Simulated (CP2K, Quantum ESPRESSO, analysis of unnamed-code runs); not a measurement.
## Cu_Li in LiF (Fm-3m): how far do the levels depend on the basis and the functional? (CP2K)

We place the charge-transition levels of Cu_Li in LiF (Fm-3m) with atom-centred orbitals, then repeat the energies at other levels of method to see what holds. Model: a cell of 64 host atoms with 1 Li taken out and 1 Cu put in.

Main program and level: CP2K 2026.2; CP2K Gaussian and plane waves DFT, PBEsol, SR-DZVP basis, GTH potentials; charged supercells in a uniform background, point-charge correction with alignment at far sites; energies and band edges count from a defect-free reference that was run again at each level.

## 1. The starting structure

The cell holds 64 atoms: 31 Li, 32 F and 1 Cu. Its edges and angles: a = 8.167 Å, b = 8.167 Å, c = 8.167 Å, α = 90.0°, β = 90.0°, γ = 90.0°. It derives from LiF (space group Fm-3m). Nearest the centre at fractional (0.498, 0.498, 0.499): Cu57 at 0.00 Å, F46 at 2.01 Å, F63 at 2.02 Å, F61 at 2.02 Å, F53 at 2.02 Å, F31 at 2.02 Å, F62 at 2.02 Å, Li58 at 2.85 Å.

Known beforehand: the electronic dielectric constant, 2.08, and the static one, 9.41, from a response run on this crystal (DFPT, PBEsol, Quantum ESPRESSO) at that run's own cell.

The cell's shortest repeat is 8.2 Å.

The lattice is that of the generated start and is not relaxed at this level, so the cell is under some stress. The defect cells started from host positions that belonged to a slightly different cell and were relaxed from there (far atoms can keep part of that offset, which is not corrected); the defect-free reference was therefore run again, with its atoms relaxed in this cell from the symmetric sites after random displacements of about 0.02 Å, and all energies, band edges, site potentials and the largest displacements by state count from it. The distances above are those of the first positions.

## 2. Band edges

Levels are counted from the valence top, which comes from the defect-free supercell, zone centre alone; the energy of the host comes from the defect-free supercell at the defects' own k-points, so that the host's part of the sampling error cancels.

The reference run again (same program, basis, grids and k-point as the defect cells; input and log not shown here) gives a total energy of -27618.511 eV, 0.357 eV below the mismatched cell, a highest filled level at -0.681 eV and a lowest empty one at 7.820 eV on its own zero.

The gap at this level is 8.50 eV.

Test of the sampling: at the zone centre alone the host's energy lies 3 meV an atom above its value on a dense mesh of the primitive cell, both taken in plane waves, close enough for the relaxations.

## 3. Relaxing each charge state

Each state starts from the atoms near the defect displaced at random, so that no symmetry of the ideal site is imposed. An odd electron count needs spin polarisation, and the total moment is held fixed to keep the state apart from its neighbours in spin. Charge −1 is shown in full.

File defect.inp:

```
&GLOBAL
  PROJECT defect
  RUN_TYPE GEO_OPT
  PRINT_LEVEL LOW
&END GLOBAL
&FORCE_EVAL
  METHOD QS
  &DFT
    BASIS_SET_FILE_NAME BASIS_MOLOPT
    POTENTIAL_FILE_NAME GTH_POTENTIALS
    UKS T
    MULTIPLICITY 2
    CHARGE -1
    &MGRID
      CUTOFF 500
      REL_CUTOFF 45
      NGRIDS 5
    &END MGRID
    &QS
      METHOD GPW
      EPS_DEFAULT 1.0E-10
      EXTRAPOLATION USE_PREV_P
    &END QS
    &SCF
      SCF_GUESS ATOMIC
      EPS_SCF 1.0E-5
      MAX_SCF 150
      ADDED_MOS 16 16
      CHOLESKY OFF
      EPS_EIGVAL 1.0E-7
      &DIAGONALIZATION ON
        ALGORITHM STANDARD
      &END DIAGONALIZATION
      &MIXING ON
        METHOD BROYDEN_MIXING
        ALPHA 0.2
        BETA 1.5
        NBUFFER 8
      &END MIXING
      &SMEAR ON
        METHOD FERMI_DIRAC
        ELECTRONIC_TEMPERATURE [K] 116.045
        FIXED_MAGNETIC_MOMENT 1
      &END SMEAR
    &END SCF
    &XC
      &XC_FUNCTIONAL
        &GGA_X_PBE_SOL
        &END GGA_X_PBE_SOL
        &GGA_C_PBE_SOL
        &END GGA_C_PBE_SOL
      &END XC_FUNCTIONAL
    &END XC
    &PRINT
      &KPOINTS ON
      &END KPOINTS
      &MULLIKEN ON
        &EACH
          QS_SCF 0
          GEO_OPT 0
          CELL_OPT 0
          MD 0
        &END EACH
        ADD_LAST NUMERIC
      &END MULLIKEN
      &MO ON
        ENERGIES T
        OCCUPATION_NUMBERS T
        &EACH
          QS_SCF 0
          GEO_OPT 0
          CELL_OPT 0
          MD 0
        &END EACH
        ADD_LAST NUMERIC
      &END MO
      &E_DENSITY_CUBE ON
        STRIDE 2 2 2
        &EACH
          QS_SCF 0
          GEO_OPT 0
          CELL_OPT 0
          MD 0
        &END EACH
        ADD_LAST NUMERIC
      &END E_DENSITY_CUBE
      &V_HARTREE_CUBE ON
        STRIDE 2 2 2
        &EACH
          QS_SCF 0
          GEO_OPT 0
          CELL_OPT 0
          MD 0
        &END EACH
        ADD_LAST NUMERIC
      &END V_HARTREE_CUBE
    &END PRINT
  &END DFT
  &SUBSYS
    &CELL
      A 8.1668544000 0.0000000000 0.0000000000
      B 0.0000000000 8.1668544000 0.0000000000
      C 0.0000000000 0.0000000000 8.1668544000
      PERIODIC XYZ
    &END CELL
    &COORD
      Li  0.0385457281 0.0376028531 0.0384184000
      Li  0.0402997281 2.0537058531 2.0546884000
      Li  2.0544267281 0.0387648531 2.0550274000
      Li  2.0551257281 2.0529908531 0.0386724000
      F   0.0379537281 0.0391098531 2.0545574000
      F   0.0379587281 2.0552528531 0.0385174000
      F   2.0541057281 0.0396088531 0.0383784000
      F   2.0745568905 2.0224907218 2.0227945990
      Li  0.0400837281 0.0386168531 4.0710524000
      Li  0.0395397281 2.0543608531 6.0867804000
      Li  2.0554257281 0.0385088531 6.0864784000
      Li  2.1020912257 2.0634686684 4.0584258147
      F   0.0380157281 0.0391998531 6.0866144000
      F   0.0380267281 2.0552488531 4.0705134000
      F   2.0539067281 0.0392198531 4.0704044000
      F   2.0571535228 2.0451485560 6.1354560840
      Li  0.0388637281 4.0688348531 0.0382994000
      Li  0.0384417281 6.0858048531 2.0554484000
      Li  2.0117685893 4.0841021350 2.0758753221
      Li  2.0551407281 6.0851048531 0.0383224000
      F   0.0379387281 4.0711458531 2.0545224000
      F   0.0379167281 6.0872778531 0.0384344000
      F   2.0539787281 4.0710788531 0.0384344000
      F   2.0560278091 6.0699138462 2.1013702812
      Li  0.0481178680 4.1131305914 4.0456272877
      Li  0.0388167281 6.0860198531 6.0858334000
      Li  2.0471308508 4.0817160448 6.0381748520
      Li  2.0293260627 6.0595832542 4.1044782220
      F   0.0379127281 4.0711098531 6.0866024000
      F   0.0380097281 6.0872218531 4.0705344000
      F   2.0166747615 4.0875250782 4.0995881308
      F   2.0449137897 6.0388705266 6.0953388373
      Li  4.0713957281 0.0380348531 0.0380434000
      Li  4.0235711609 2.0560526557 2.0357704676
      Li  6.0868087281 0.0383808531 2.0543214000
      Li  6.0875597281 2.0539128531 0.0382514000
      F   4.0700707281 0.0391018531 2.0546074000
      F   4.0700477281 2.0552018531 0.0383374000
      F   6.0860877281 0.0391208531 0.0384804000
      F   6.0464441160 2.0626071276 2.0842336533
      Li  4.0917276846 0.0365032136 4.1168149081
      Li  4.0834007260 2.0173195288 6.0558211073
      Li  6.0873107281 0.0387818531 6.0867204000
      Li  6.1237575483 2.0550309756 4.1053567648
      F   4.0699447281 0.0391358531 6.0865754000
      F   4.1097175881 2.0503515152 4.1006883060
      F   6.0864977281 0.0391288531 4.0705974000
      F   6.1311833849 2.0340563504 6.0822541469
      Li  4.0897713258 4.1005543147 0.0727381574
      Li  4.0353199718 6.0683747423 2.0854094725
      Li  6.0528812809 4.0832958069 2.0212239300
      Li  6.0875327281 6.0855148531 0.0388124000
      F   4.0257871564 4.0549232233 2.0377495043
      F   4.0700497281 6.0871518531 0.0384194000
      F   6.0860587281 4.0712208531 0.0384904000
      F   6.1024826821 6.0567070369 2.0185167614
      Cu  4.0685781253 4.0364703825 4.1083035997
      Li  4.0395072221 6.0580216260 6.0594834276
      Li  6.1102886014 4.0488982314 6.1252728626
      Li  6.0414201127 6.0779757111 4.0849998869
      F   4.1076431490 4.0580055806 6.1166593956
      F   4.0949128011 6.0593224828 4.1036501707
      F   6.1105579626 4.0898558456 4.0310878592
      F   6.0849241802 6.0761356766 6.1353518241
    &END COORD
    &KIND Li
      BASIS_SET DZVP-MOLOPT-SR-GTH-q3
      POTENTIAL GTH-PBE-q3
    &END KIND
    &KIND F
      BASIS_SET DZVP-MOLOPT-SR-GTH-q7
      POTENTIAL GTH-PBE-q7
    &END KIND
    &KIND Cu
      BASIS_SET DZVP-MOLOPT-SR-GTH-q11
      POTENTIAL GTH-PBE-q11
      MAGNETIZATION 1.0
    &END KIND
    &PRINT
      &ATOMIC_COORDINATES ON
      &END ATOMIC_COORDINATES
      &CELL ON
      &END CELL
    &END PRINT
  &END SUBSYS
  &PRINT
    &FORCES ON
    &END FORCES
  &END PRINT
&END FORCE_EVAL
&MOTION
  &GEO_OPT
    OPTIMIZER BFGS
    MAX_ITER 80
    MAX_FORCE [eV*angstrom^-1] 0.04
    RMS_FORCE [eV*angstrom^-1] 0.04
    MAX_DR 5.0E-2
    RMS_DR 3.0E-2
  &END GEO_OPT
  &PRINT
    &TRAJECTORY ON
    &END TRAJECTORY
    &CELL ON
    &END CELL
    &FORCES ON
    &END FORCES
    &RESTART OFF
    &END RESTART
    &RESTART_HISTORY OFF
    &END RESTART_HISTORY
  &END PRINT
&END MOTION
```

The run is started by

```console
> OMP_NUM_THREADS=1 cp2k.psmp -i defect.inp -o defect.out
```

Numbers of over 12 decimals in the logs are rounded to 6 here.

The program printed:

```text
CP2K| version string:                                       CP2K version 2026.2
 CP2K| Input file name                                                defect.inp

[...]
GLOBAL| Basis set file name                                        BASIS_MOLOPT
 GLOBAL| Potential file name                                      GTH_POTENTIALS
[...]
GLOBAL| Project name                                                     defect
 GLOBAL| Run type                                                        GEO_OPT
[...]
GLOBAL| Total number of message passing processes                             1
 GLOBAL| Number of threads for this process                                    1
[...]
CELL| Volume [angstrom^3]:                                           544.708859
 CELL| Vector a [angstrom]:       8.167     0.000     0.000   |a| =     8.166854
 CELL| Vector b [angstrom]:       0.000     8.167     0.000   |b| =     8.166854
 CELL| Vector c [angstrom]:       0.000     0.000     8.167   |c| =     8.166854
 CELL| Angle (b,c), alpha [degree]:                                    90.000000
 CELL| Angle (a,c), beta  [degree]:                                    90.000000
 CELL| Angle (a,b), gamma [degree]:                                    90.000000
 CELL| Numerically orthorhombic:                                             YES
 CELL| Periodicity                                                           XYZ

[...]
TOTAL NUMBERS AND MAXIMUM NUMBERS

  Total number of            - Atomic kinds:                                   3
                             - Atoms:                                         64
                             - Shell sets:                                    64
                             - Shells:                                       291
                             - Primitive Cartesian functions:                321
                             - Cartesian basis functions:                    664
                             - Spherical basis functions:                    627

  Maximum angular momentum of- Orbital basis functions:                        3
                             - Local part of the GTH pseudopotential:          6
                             - Non-local part of the GTH pseudopotential:      4

 MODULE QUICKSTEP: ATOMIC COORDINATES IN ANGSTROM

   Atom Kind Element         X             Y             Z       Z(eff)     Mass
[... as in the input ...]

 SCF PARAMETERS         Density guess:                                    ATOMIC
                        --------------------------------------------------------
                        max_scf:                                             150
                        max_scf_history:                                       0
                        max_diis:                                              4
                        --------------------------------------------------------
                        eps_scf:                                        1.00E-05
                        eps_scf_history:                                0.00E+00
                        eps_diis:                                       1.00E-01
                        eps_eigval:                                     1.00E-07
                        --------------------------------------------------------
                        level_shift [a.u.]:                             0.000000
                        added MOs                                        16   16
                        --------------------------------------------------------
                        Mixing method:                            BROYDEN_MIXING
                                                charge density mixing in g-space
                        --------------------------------------------------------
                        Smear method:                                FERMI_DIRAC
                        Electronic temperature [K]:                        116.0
                        Electronic temperature [a.u.]:                  3.67E-04
                        Accuracy threshold:                             1.00E-10
                        Fixed magnetic moment set to:                        1.0
                        --------------------------------------------------------
                        No outer SCF

 BFGS| Use rational function optimization for step estimation:                NO
 BFGS| Use model Hessian for initial guess:                                  YES
 BFGS| Restart Hessian:                                                       NO
 BFGS| Trust radius:                                                       0.472

[...]
***                     STARTING GEOMETRY OPTIMIZATION                      ***
 ***                                   BFGS                                  ***
[...]
Extrapolation method: initial_guess

 Spin 1

 Number of electrons:                                                        165
 Number of occupied orbitals:                                                165
 Number of molecular orbitals:                                               181

 Spin 2

 Number of electrons:                                                        164
 Number of occupied orbitals:                                                164
[...]
***                    GEOMETRY OPTIMIZATION COMPLETED                      ***
[...]
write_final_structure: Optimization converged, writing XYZ file gladly:
  defect-FINAL-1_19.xyz

 write_final_structure: Optimization converged, writing CIF file gladly:
  defect-FINAL-1_19.cif

 write_final_structure: Done!

                    Reevaluating energy at the minimum

 Extrapolation method: previous_p

 Spin 1

 Number of electrons:                                                        165
 Number of occupied orbitals:                                                165
 Number of molecular orbitals:                                               181

 Spin 2

 Number of electrons:                                                        164
 Number of occupied orbitals:                                                164
 Number of molecular orbitals:                                               180

 Number of orbital functions:                                                627
 Number of independent orbital functions:                                    627

 SCF WAVEFUNCTION OPTIMIZATION

  Step     Update method    Convergence         Total energy    Change
  ------------------------------------------------------------------------------
     1 Broy./Diag. 0.20E+00     0.00001672     -1055.1325369337 -1.06E+03
     2 Broy./Diag. 0.20E+00     0.00000140     -1055.1325256883  1.12E-05

  *** SCF run converged in     2 steps ***

  Electronic density on regular grids:       -328.9999999821        0.0000000179
  Core density on regular grids:              327.9999999788       -0.0000000212
  Total charge density on r-space grids:       -1.0000000033
  Total charge density g-space grids:          -1.0000000033

  Overlap energy of the core charge distribution:               9.16e-12
  Self energy of the core charge distribution:              -2319.161738
  Core Hamiltonian energy:                                    614.078775
  Hartree energy:                                             862.664789
  Exchange-correlation energy:                               -212.714351
  Electronic entropic energy:                                  -0.000000
  Fermi energy:                                                 0.265919

  Total energy:                                             -1055.132526
  Total energy (extrapolated to T->0):                      -1055.132526

 MO| ALPHA EIGENVALUES AND OCCUPATION NUMBERS
 MO|
 MO|  Index      Eigenvalue [a.u.]        Eigenvalue [eV]             Occupation
 [... lower levels ...]
 MO|    156              -0.025472              -0.693119               1.000000
 MO|    157              -0.022045              -0.599882               1.000000
 MO|    158              -0.021953              -0.597368               1.000000
 MO|    159              -0.021868              -0.595048               1.000000
 MO|    160               0.151591               4.125011               1.000000
 MO|    161               0.151622               4.125849               1.000000
 MO|    162               0.151648               4.126564               1.000000
 MO|    163               0.168940               4.597097               1.000000
 MO|    164               0.169023               4.599344               1.000000
 MO|    165               0.225241               6.129131               1.000000
[...]
MO| Sum:                                                             165.000000
 MO| E(Fermi):            0.301548 a.u.          8.205526 eV
 MO| Band gap:            0.088024 a.u.          2.395242 eV

 MO| BETA EIGENVALUES AND OCCUPATION NUMBERS
 MO|
 MO|  Index      Eigenvalue [a.u.]        Eigenvalue [eV]             Occupation
 [... lower levels ...]
[...]
MO|    176               0.399148              10.861365               0.000000
 MO|    177               0.401087              10.914123               0.000000
 MO|    178               0.401726              10.931514               0.000000
 MO|    179               0.402167              10.943524               0.000000
 MO|    180               0.409152              11.133599               0.000000
 MO| Sum:                                                             164.000000
 MO| E(Fermi):            0.230290 a.u.          6.266500 eV
 MO| Band gap:            0.070126 a.u.          1.908225 eV

  Integrated spin density:                                          1.0000000000
  Integrated absolute spin density:                                 1.0840736602

 The sum of alpha and beta density is written in Cube    file format to the file:

 defect-ELECTRON_DENSITY-1_19.cube

 The spin density is written in Cube    file format to the file:

 defect-SPIN_DENSITY-1_19.cube

 !-----------------------------------------------------------------------------!
                     Mulliken Population Analysis

 #  Atom  Element  Kind  Atomic population (alpha,beta) Net charge  Spin moment
       1     Li       1         1.256336     1.167380     0.576284     0.088956
       2     Li       1         1.154046     1.164725     0.681229    -0.010679
       3     Li       1         1.153662     1.164437     0.681902    -0.010775
       4     Li       1         1.153793     1.165070     0.681137    -0.011277
       5     F        2         3.836585     3.838214    -0.674799    -0.001629
       6     F        2         3.836228     3.837901    -0.674129    -0.001673
       7     F        2         3.836631     3.838286    -0.674917    -0.001656
       8     F        2         3.836249     3.840155    -0.676404    -0.003905
       9     Li       1         1.177617     1.181464     0.640919    -0.003848
      10     Li       1         1.153162     1.165044     0.681795    -0.011882
[...]
60     Li       1         1.229223     1.158218     0.612559     0.071006
      61     F        2         3.798330     3.811101    -0.609431    -0.012771
      62     F        2         3.802062     3.813302    -0.615364    -0.011240
      63     F        2         3.798636     3.810442    -0.609079    -0.011806
      64     F        2         3.835871     3.840073    -0.675944    -0.004202
 # Total charge and spin      165.000000   164.000000    -1.000000     1.000000

 !-----------------------------------------------------------------------------!

 ENERGY| Total FORCE_EVAL ( QS ) energy [hartree]          -1055.132526
```

Run time: 2.4 h. Hardware: 1 thread of Arm Neoverse V1, shared host; peak memory 2.1 GiB.

The trajectory file begins after the first move, so step 0 below is not the start; the moves count from the displaced start. The last entry is the final structure solved once more.

(Part 1 of 2 ends here.)

[Logs are printed without paths, hosts, clocks, repeated set-up lines and the standing remarks that a program may print on its own settings, such as how far it seeks lower states.]

[Hosts, paths, dates, database ids (printed as entryN), source tags and the programs' standing remarks are cut or masked in the printed files.]

[For some hosts the program warned that the k-mesh of the response run may be too coarse for force constants and the static dielectric constant; such warnings are not shown here.]

[Charge tables in the logs are Mulliken or Hirshfeld populations, whose sizes and signs can differ; where basis functions stand at a vacancy, SIESTA counts their charge against the missing atom's valence.]

[In relaxation paths of CP2K, step 0 can be the structure after the first move, since the trajectory file begins there, and the last row can be the final structure solved once more.]

[This study's Quantum ESPRESSO runs used version 7.5.]
